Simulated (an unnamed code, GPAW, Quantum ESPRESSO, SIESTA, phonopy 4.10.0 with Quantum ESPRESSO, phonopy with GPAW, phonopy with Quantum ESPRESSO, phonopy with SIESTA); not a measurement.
## BN (F-43m): phonons from several programs

Aim: the phonons of BN (F-43m) from the forces of several programs and bases.

Main program and level: Quantum ESPRESSO 7.5; DFT LDA, scalar-relativistic, plane waves, PseudoDojo norm-conserving pseudopotentials (first level).

## (1) Starting point

Symmetry: F-43m, No. 216, cubic system. Conventional cell: a = 3.626 Å, b = 3.626 Å, c = 3.626 Å, α = 90.00°, β = 90.00°, γ = 90.00°. Nearest to B lie 4 N at 1.57 Å. Nearest to N lie 4 B at 1.57 Å. Farther neighbours and most contacts between anions are not listed.

## (2) A first look

A cheap run with smearing and empty bands tells whether the crystal has a gap, which sets the smearing width and the k meshes later on.

This step: DFT LDA, scalar-relativistic, plane waves, PAW; PAW set soft_1 (unnamed code).

Input file input.yaml:

```yaml
crystal:
  lattice:
    - [-1.813001, 0.0, 1.813001]
    - [0.0, 1.813001, 1.813001]
    - [-1.813001, 1.813001, 0.0]
  atoms:
    - { symbol: B, position: [0.0, 0.0, 0.0] }
    - { symbol: "N", position: [0.75, 0.75, 0.75] }
kpoints:
  mp_grid: { grid: [8, 8, 8] }
hamiltonian:
  xc: lda
  pseudopotentials: { kind: paw, paw: { folder: soft_1 }, xc_functional: pbe }
scf:
  occupations: { method: gaussian, width: 0.1 }
output:
  forces: true
  stress: true
  eigenvalues: true
```

Started as:

```console
$ dft run input.yaml --threads 4 --pin off --max-ram 9216MiB --backend cpu --events-out ev --progress --plain --runs-dir out
```

Numbers of over 12 decimals in the logs are rounded to 6 here.

The program printed:

```text
Engine: dft, x86_64-unknown-linux-gnu
Pseudopotentials: kind: paw
Pseudopotential: B, paw, valence charge 3, recommended cutoff 420 eV (normal), soft_1/B.paw
Pseudopotential: N, paw, valence charge 5, recommended cutoff 420 eV (normal), soft_1/N.paw
Functional definition: SPW92
  exchange = slater_x
  correlation = pw_c
Crystal: 2 atoms, lattice volume = 11.919 Å³
Basis set: ecut = 420 eV, 259 PW (Γ)
Bands: 8, of which v1, the nominal top of the filled ones, is band 4 counted from 1 (3 counted from 0)
Symmetry: 24 space group operations
Space group: F-43m (ITA 216), of the structure as read, at distance tolerance 2.3e-5 Å
k-points: 29 of 512 (time reversal used)
Non-local potential: B, projectors of the file, l = 0: 2, l = 1: 2, l = 2: 1
Non-local potential: N, projectors of the file, l = 0: 2, l = 1: 2, l = 2: 1
PAW form: soft (Blöchl's): semilocal exchange-correlation on the pseudo side does not see the compensation charge
[...]
E_ewald      = -357.297240
  E_core_change = 0.125878  (= ΣΔE_core)
  E_smearing   = -0.000000  (= −TS)
  E_closure    = -0.000000  (closes the sum)
  Σ components = -526.450236   (vs F -526.450236, Δ=0.00e0)
--- Forces (eV/Å), atoms counted from 1 ---
  atom   1  B      0.00000000     0.00000000     0.00000000
  atom   2  N      0.00000000    -0.00000000    -0.00000000
  max |Σ_I F_I| component: 1.85e-16 eV/Å
--- Stress (GPa, compression-positive) ---
      -14.389861      -0.000000       0.000000
        0.000000     -14.389861       0.000000
        0.000000       0.000000     -14.389861
  P = ⅓ Tr σ = -14.3899 GPa (-143.899 kbar)
--- Band table (eV; the first three rows and the last of 29) ---
  k-point 0: bands = ["-9.2056", "10.7664", "10.7664", "10.7664", "19.4145", "19.4145", "19.4145", "21.0316"]
  k-point 1: bands = ["-8.8276", "8.9172", "10.3878", "10.3878", "19.7987", "19.9784", "19.9784", "22.1711"]
  k-point 2: bands = ["-7.7289", "5.3509", "9.6434", "9.6434", "20.2968", "20.9175", "20.9175", "24.1143"]
  k-point 28: bands = ["-3.2755", "3.3014", "3.8128", "4.2713", "20.1669", "23.8719", "24.9625", "25.2809"]
[key lines of the parts left out:]
SCF converged after 7 iterations
Free energy (F): -526.450236 eV
Fermi energy:    12.938707 eV
```

Elapsed: 1 s, on 4 threads of Intel Xeon at 2.50GHz (Skylake/Cascade Lake), shared host; peak memory 0.26 GiB; 1.4 s of CPU time.

Worked out from the results:

| Quantity | Value |
| --- | --- |
| pressure | -14.39 GPa |
| gap on the k-mesh | 4.345 eV |
| volume per atom | 5.959 Å³ |

A gap of 4.3 eV opens on this mesh, so the crystal is taken as an insulator; the start stands at -14 GPa.

## (3) The level's own cell, Quantum ESPRESSO LDA

A level has its own equilibrium cell, which is sought here; levels that aren't relaxed below take the first one's cell. Plane waves with PseudoDojo NC potentials: the basis doesn't move with the atoms and converges with the cutoff.

This step: DFT LDA, scalar-relativistic, plane waves, PseudoDojo norm-conserving pseudopotentials (Quantum ESPRESSO 7.5).

Input file relax.py:

```python
import os
import numpy as np
from ase.io import read, write
from ase.calculators.espresso import Espresso, EspressoProfile
from ase.constraints import FixSymmetry
from ase.optimize import BFGS
from ase.filters import FrechetCellFilter

def calculator(label):
    return Espresso(profile=EspressoProfile(command='mpirun -n 4 pw.x -nk 4', pseudo_dir=os.path.abspath('pseudo')), directory=label,
                    pseudopotentials={'B': 'B.upf', 'N': 'N.upf'}, kpts=(10, 10, 10),
                    input_data=dict(ecutwfc=88.0, ecutrho=352.0, occupations='smearing', smearing='gaussian', degauss=0.002, conv_thr=1e-10,
                                    mixing_beta=0.7, electron_maxstep=200, tprnfor=True, tstress=True))

atoms = read('POSCAR')
atoms.set_constraint(FixSymmetry(atoms, symprec=1e-3))
atoms.calc = calculator('relax')
opt = BFGS(FrechetCellFilter(atoms), trajectory='relax.traj')
if not opt.run(fmax=0.002, steps=80):
    raise RuntimeError('relaxation not converged')
print('cell', atoms.cell.cellpar().round(4), 'volume per atom', round(atoms.get_volume() / len(atoms), 4))
```

Input file POSCAR:

```
B  N 
 1.0000000000000000
    -1.8130010000000001    0.0000000000000000    1.8130010000000001
     0.0000000000000000    1.8130010000000001    1.8130010000000001
    -1.8130010000000001    1.8130010000000001    0.0000000000000000
 B   N  
   1   1
Direct
 -0.0000000000000000  0.0000000000000000 -0.0000000000000000
  0.7499999999999999  0.7499999999999999  0.7500000000000001
```

Started as:

```console
$ python relax.py
```

The program printed:

```text
[clock times left out]
Step          Energy          fmax
BFGS:    0     -365.320485        0.516220
BFGS:    1     -365.330240        0.365522
BFGS:    2     -365.339798        0.011737
BFGS:    3     -365.339808        0.000258
cell [ 2.5325  2.5325  2.5325 60.     60.     60.    ] volume per atom 5.7425
```

Step by step:

```
step  energy less that of the first step (eV)  volume (Å³)
   1                                   0.0000        11.92
   2                                  -0.0098        11.79
   3                                  -0.0193        11.48
   4                                  -0.0193        11.48
```

```
conventional cell, symmetrised  before  after  change
                         a (Å)   3.626  3.581  -1.2 %
                         b (Å)   3.626  3.581  -1.2 %
                         c (Å)   3.626  3.581  -1.2 %
              volume (Å³/atom)    5.96   5.74  -3.6 %
```

Final coordinates:

```
B N
1.0
    -1.79074    0.00000    1.79074
     0.00000    1.79074    1.79074
    -1.79074    1.79074    0.00000
B N
1 1
Direct
  0.00000 0.00000 0.00000
  0.75000 0.75000 0.75000
```

Worked out from the results:

- volume per atom: 5.742 Å³

The cutoff is raised for this step, since the stress converges more slowly than the forces and a low one would shrink the cell.

## (4) Forces on displaced supercells, Quantum ESPRESSO LDA (own cell)

Moving one atom of a 2×2×2 supercell by 0.02 Å and reading all forces gives a row of force constants; symmetry keeps the number of cells small.

Input file forces.py:

```python
import os
import numpy as np
from ase.io import read, write
from ase.calculators.espresso import Espresso, EspressoProfile
from glob import glob

def calculator(label):
    return Espresso(profile=EspressoProfile(command='mpirun -n 4 pw.x -nk 4', pseudo_dir=os.path.abspath('pseudo')), directory=label,
                    pseudopotentials={'B': 'B.upf', 'N': 'N.upf'}, kpts=(5, 5, 5),
                    input_data=dict(ecutwfc=72.0, ecutrho=288.0, occupations='smearing', smearing='gaussian', degauss=0.002, conv_thr=1e-10,
                                    mixing_beta=0.7, electron_maxstep=200, tprnfor=True, tstress=False))

forces = []
for name in sorted(glob('POSCAR-*')):
    atoms = read(name, format='vasp')
    atoms.calc = calculator(name.replace('POSCAR', 'disp'))
    forces.append(atoms.get_forces())
    print(name, 'energy', round(atoms.get_potential_energy(), 6), 'eV  largest force', round(float(abs(forces[-1]).max()), 5), 'eV/A', flush=True)
np.save('forces.npy', np.array(forces))
```

Input file POSCAR:

```
B  N 
 1.0000000000000000
    -1.7907433999999995    0.0000000000000000    1.7907433999999993
     0.0000000000000000    1.7907433999999998    1.7907433999999993
    -1.7907433999999998    1.7907434000000002    0.0000000000000000
 B   N  
   1   1
Direct
 -0.0000000000000000  0.0000000000000000 -0.0000000000000000
  0.7500000000000002  0.7500000000000002  0.7499999999999998
```

Input file displace.py:

```python
import phonopy
from phonopy.interface.calculator import read_crystal_structure, write_supercells_with_displacements

cell, info = read_crystal_structure('POSCAR', interface_mode='vasp')
ph = phonopy.Phonopy(cell, supercell_matrix=[2, 2, 2], primitive_matrix='P')
ph.generate_displacements(distance=0.02)
write_supercells_with_displacements('vasp', ph.supercell, ph.supercells_with_displacements)
ph.save('phonopy_disp.yaml')
print(len(ph.supercells_with_displacements), 'displaced supercells of', len(ph.supercell), 'atoms')
```

Started as:

```console
$ python displace.py
$ python forces.py
```

The program printed:

```text
POSCAR-001 energy -2922.667951 eV  largest force 0.48719 eV/A
POSCAR-002 energy -2922.667347 eV  largest force 0.5299 eV/A
```

Hardware: 4 MPI ranks.

The largest force components lie between 0.49 and 0.53 eV/Å.

## (5) Force constants by phonopy, Quantum ESPRESSO LDA (own cell)

Forces over shifts give the constants, symmetry fills in the rest, and the drift of the forces is removed so that the acoustic modes vanish at Γ. Only wavevectors that fit the supercell are exact.

Input file phonons.py:

```python
import numpy as np
import phonopy

ph = phonopy.load('phonopy_disp.yaml', produce_fc=False, is_nac=False)
f = np.load('forces.npy')
ph.forces = f - f.mean(axis=1, keepdims=True)
ph.produce_force_constants()
ph.symmetrize_force_constants()
ph.run_mesh([2, 2, 2], is_gamma_center=True)
for q, w, x in zip(ph.mesh.qpoints, ph.mesh.weights, ph.mesh.frequencies):
    print('q', np.round(q, 4), 'weight', w, 'THz', np.round(x, 3))
ph.run_mesh([15, 15, 15], is_gamma_center=True)
ph.run_thermal_properties(temperatures=[100, 300], cutoff_frequency=0.05)
for t, F, S, C in zip(*ph.thermal_properties.thermal_properties):
    print(f'T {t:.0f} K  F {F:.3f} kJ/mol  S {S:.3f} J/K/mol  Cv {C:.3f} J/K/mol')
```

Started as:

```console
$ python phonons.py
```

The program printed:

```text
q [0. 0. 0.] weight 1 THz [-0.    -0.     0.    32.052 32.052 32.052]
q [-0.5  0.   0. ] weight 4 THz [14.65  14.65  29.686 30.353 30.353 34.487]
q [-0.5 -0.5  0. ] weight 3 THz [21.186 21.186 28.04  28.04  30.818 34.979]
T 100 K  F 30.852 kJ/mol  S 0.279 J/K/mol  Cv 0.929 J/K/mol
T 300 K  F 30.289 kJ/mol  S 6.867 J/K/mol  Cv 15.894 J/K/mol
```

Worked out from the results:

```yaml
share_of_modes_beyond_3i_cm_minus1_on_the_dense_interpolated_mesh: 0
lowest_frequency_on_the_path: 0 cm⁻¹
highest_optical_zone_centre_mode_no_lo_to_term: 1069 cm⁻¹
lowest_optical_zone_centre_mode: 1069 cm⁻¹
lowest_mode_on_the_q_mesh_acoustic_ones_at_the_zone_centre_apart: 488.7 cm⁻¹
```

No LO-TO term; unit eigenvectors of the mass-weighted matrix. Modes at Γ, with each element's share of the kinetic energy:

```
mode  frequency (cm⁻¹)  symmetry  B %  N %
   1               0.0        T2   44   56
   2               0.0        T2   44   56
   3               0.0        T2   44   56
   4            1069.1        T2   56   44
   5            1069.1        T2   56   44
   6            1069.1        T2   56   44
```

Displacements in mode 4 (1069.1 cm⁻¹), the largest set to 1:
```
B1   0.00  1.00  0.16
N2   0.00 -0.77 -0.12
```

Frequencies (cm⁻¹) at each irreducible wavevector; negative means imaginary. Frequencies by wavevector:

```csv
q (fractions),star,mode 1,mode 2,mode 3,mode 4,mode 5,mode 6
0 0 0,1,0,0,0,1069,1069,1069
-0.5 0 0,4,488.7,488.7,990.2,1012,1012,1150
-0.5 -0.5 0,3,706.7,706.7,935.3,935.3,1028,1167
```

Phonopy, no LO-TO term. The phonon branches at the labelled points (cm⁻¹):

| point | branch 1 | branch 2 | branch 3 | branch 4 | branch 5 | branch 6 |
| --- | --- | --- | --- | --- | --- | --- |
| Γ | 0 | 0 | 0 | 1069 | 1069 | 1069 |
| halfway | 450 | 450 | 685 | 1033 | 1033 | 1150 |
| X | 707 | 707 | 935 | 935 | 1028 | 1167 |
| halfway | 692 | 756 | 938 | 941 | 1018 | 1149 |
| U | 648 | 855 | 930 | 958 | 994 | 1114 |
| jump to K | 648 | 855 | 930 | 958 | 994 | 1114 |
| halfway | 379 | 519 | 718 | 1032 | 1059 | 1130 |
| Γ | 0 | 0 | 0 | 1069 | 1069 | 1069 |
| halfway | 331 | 331 | 659 | 1046 | 1046 | 1136 |
| L | 489 | 489 | 990 | 1012 | 1012 | 1150 |
| halfway | 577 | 701 | 967 | 987 | 1047 | 1089 |
| W | 768 | 775 | 931 | 993 | 1020 | 1056 |
| halfway | 735 | 742 | 935 | 958 | 1011 | 1131 |
| X | 707 | 707 | 935 | 935 | 1028 | 1167 |

The phonon branches as a text plot (rows in cm⁻¹):

```
   1152 |     ***********       *           *********         ***
   1103 |  ***           ******* ****   ****         **     **
   1054 |*******            *******************      *******
   1005 |       **  ************               ********  ********
    956 |         **********                    *    ****   *****
    907 |         *       ***                  *         ***
    858 |        *       *** **
    809 |               *   *  *              *        ***
    760 |       *      *     *               *            ****
    711 |           ****      * *                     *  *    ***
    662 |      *   *    **                  *        * **
    613 |         *       **   * *
    564 |     *  *          *              *        ***
    515 |       *            *  * *               ***
    466 |    * *              *           *    ***
    417 |                      * * *          *
    368 |   * *                 * *      *   *
    319 |    *                   *          *
    270 |  *                      ***      *
    221 |   *                           * *
    172 |  *                       **    *
    123 | *                         *** *
     74 | *                          **
     25 |*                             *
         Γ           X  U|K            Γ         L        W     X
```

The phonon density of states has structure finer than the step of the table below, so its rows give means over 25 cm⁻¹, whole bins alone (the curve runs from -10 to 1222 cm⁻¹). Peaks (cm⁻¹: height): B 594.6: 0.00269, 1036.4: 0.0144, 1137.1: 0.011; N 633.3: 0.0036, 935.6: 0.00946, 1036.4: 0.0103, 1137.1: 0.00428.

Phonopy on the run's constants, 21x21x21 mesh, Gaussian sigma 8.8 cm-1. Table of phonon density of states by wavenumber; means over each step; values in 1/cm⁻¹/cell:

```
wavenumber (cm⁻¹)        B        N
               25   1.6e-7   1.6e-7
               50   8.9e-6   1.2e-5
               75   3.0e-5   4.2e-5
              100   3.4e-5   4.7e-5
              125   9.1e-5   1.2e-4
              150   1.2e-4   1.5e-4
              175   1.1e-4   1.4e-4
              200   2.2e-4   2.9e-4
              225   2.3e-4   2.9e-4
              250   3.3e-4   4.3e-4
              275   4.0e-4   5.2e-4
              300   4.0e-4   5.2e-4
              325   6.4e-4   8.4e-4
              350   6.4e-4   8.4e-4
              375   8.1e-4  0.00107
              400   9.4e-4  0.00123
              425  0.00116  0.00154
              450  0.00139  0.00184
              475  0.00179  0.00237
              500  0.00222  0.00296
              525  0.00240  0.00320
              550  0.00228  0.00303
              575  0.00235  0.00313
              600  0.00248  0.00331
              625  0.00238  0.00318
              650  0.00232  0.00312
              675  0.00238  0.00322
              700  0.00222  0.00307
              725  0.00173  0.00254
              750  0.00158  0.00253
              775  0.00141  0.00243
              800  0.00146  0.00263
              825  0.00119  0.00227
              850   8.9e-4  0.00186
              875   8.2e-4  0.00186
              900  0.00102  0.00280
              925  0.00223  0.00700
              950  0.00408  0.00777
              975  0.00717  0.00760
             1000  0.00965  0.00881
             1025   0.0125  0.00956
             1050   0.0119  0.00837
             1075  0.00568  0.00260
             1100  0.00689  0.00199
             1125  0.00950  0.00338
             1150  0.00809  0.00301
             1175  0.00171   5.0e-4
             1200   4.8e-5   1.2e-5
```

The lowest mode on the 2×2×2 mesh, acoustic ones at Γ apart, lies at 489 cm⁻¹.

## (6) Forces on displaced supercells, GPAW LDA dzp

Atomic orbitals (dzp) on a grid make a smaller and less complete basis than plane waves.

This step: DFT LDA, scalar-relativistic, numerical atomic orbitals (dzp), GPAW PAW setups (GPAW 26.7.0).

Input file forces.py:

```python
import os
import numpy as np
from ase.io import read, write
from gpaw import GPAW, FermiDirac
from glob import glob
from ase.parallel import parprint, world

def calculator(label):
    return GPAW(mode='lcao', basis='dzp', h=0.14, xc='LDA', kpts={'size': (5, 5, 5), 'gamma': True},
                occupations=FermiDirac(0.01), convergence={'density': 1e-7}, maxiter=200, txt=label + '.txt')

forces = []
for name in sorted(glob('POSCAR-*')):
    atoms = read(name, format='vasp')
    atoms.calc = calculator(name.replace('POSCAR', 'disp'))
    forces.append(atoms.get_forces())
    parprint(name, 'energy', round(atoms.get_potential_energy(), 6), 'eV  largest force', round(float(abs(forces[-1]).max()), 5), 'eV/A', flush=True)
if world.rank == 0:
    np.save('forces.npy', np.array(forces))
```

POSCAR is that of step 4.

displace.py is that of step 4.

Started as:

```console
$ python displace.py
$ mpirun -n 4 gpaw python forces.py
```

The program printed:

```text
POSCAR-001 energy -152.394176 eV  largest force 0.52143 eV/A
POSCAR-002 energy -152.394867 eV  largest force 0.59083 eV/A
```

Worked out from the results:

| Item | Value |
| --- | --- |
| net force left over, by displaced cell | 0.01239, 0.0508 eV/Å |

The largest force components lie between 0.52 and 0.59 eV/Å.

[end of part 1 of 2]

[Host names and launcher messages were left out of these logs when they were recorded.]

[Logs are printed without paths, hosts, clocks, repeated set-up lines and the standing remarks that a program may print on its own settings, such as how far it seeks lower states.]

[Hosts, paths, dates, database ids (printed as entryN), source tags and the programs' standing remarks are cut or masked in the printed files.]
